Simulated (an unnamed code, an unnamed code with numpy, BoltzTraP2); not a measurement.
## LuCuS2: Seebeck coefficient, 300 K against p-type doping, fitted and tested on a withheld row

System: LuCuS2, 1 Lu, 1 Cu and 2 S in the cell, space group P3m1. Cell as run: a = 3.799, b = 3.799, c = 5.989 Å, angles 90.0, 90.0, 120.0°, 4 atoms. From the study “Carriers in LuCuS2”.

Method: DFT PBEsol, scalar-relativistic, plane waves, PAW (unnamed code). Settings shared by all rows: cutoff 420 eV. Semilocal functionals usually give gaps that are too small, and light masses that are too light along with them. Spin–orbit coupling is left out, which can shift and split bands of the heavier elements.

Boltzmann transport in rigid bands with a constant relaxation time, without phonon drag. Mean of the diagonal.

The table, with one value held back:

```
p-type doping (cm⁻³)  Seebeck coefficient, 300 K (μV/K)
            1.000e17                              685.8
            1.000e18                              487.9
            3.000e18                                  ?
            1.000e19                              293.9
            3.000e19                              207.7
            1.000e20                              126.8
            3.000e20                               82.9
            1.000e21                               60.2
```

**Question.** What Seebeck coefficient, 300 K should the row at p-type doping = 3.000e18 cm⁻³ hold? Fit a suitable law to the other rows.

**Law.** For a non-degenerate semiconductor the Seebeck coefficient moves by (k/e) ln 10 = 198 μV/K for each decade of carriers, a straight line in log10 n. Only rows with |S| over 200 μV/K (a picked bound, near the onset of degeneracy) and past any maximum of |S| are used. In symbols, S = c0 + c1 log10 n, with Seebeck coefficient, 300 K in μV/K.

**Fit.** Least squares on 4 rows: the means are 18.3693 for log10 n and 418.825 for the value; the sums about the means are Sxx = 3.63615 and Sxy = -703.732. So c1 = Sxy/Sxx = -193.538 and c0 = 418.825 − c1 × 18.3693 = 3973.97.

```csv
p-type doping (cm⁻³),log10 n,computed,fit,computed − fit
1.000e17,17,685.8,683.82,1.98
1.000e18,18,487.9,490.29,-2.39
1.000e19,19,293.9,296.75,-2.85
3.000e19,19.477,207.7,204.43,3.27
```

The slope is -194 μV/K a decade, 98 % of the non-degenerate 198.

**Prediction.** At p-type doping = 3.000e18 cm⁻³, log10 n = 18.477, so the law predicts 397.97 μV/K. The computed value is 394.2 μV/K, 3.77 below the prediction (0.9 % of it). The row lies between fitted rows, so this is an interpolation. The miss is 1.4 times the rms residual of the fit, 2.66.

Measured cost of this study's runs, whether or not they are used above (unnamed code, PBEsol, LuCuS2, 4 atoms, cutoff 420 eV), all on 2 threads of AMD EPYC 9R45 (Zen 5), shared host:

| run | k-mesh | dense mesh | runs | wall time |
| --- | --- | --- | --- | --- |
| SCF | 6×6×4 | – | 1 | 1.9 s |
| cell relaxation | 9×9×6 | – | 2 | 6.3 to 20 s each |
| SCF, dense-mesh levels and bands, from a saved state | 9×9×6 | 18×18×10 | 1 | 12 s |
| SCF and states at listed k-points, from a saved state | 9×9×6 | – | 1 | 7 s |

[Launcher and loader lines and one remark on files are left out of these logs.]

[Logs are printed without paths, hosts, clocks, repeated set-up lines and the standing remarks that a program may print on its own settings, such as how far it seeks lower states.]

[Hosts, paths, dates, database ids (printed as entryN), source tags and the programs' standing remarks are cut or masked in the printed files.]
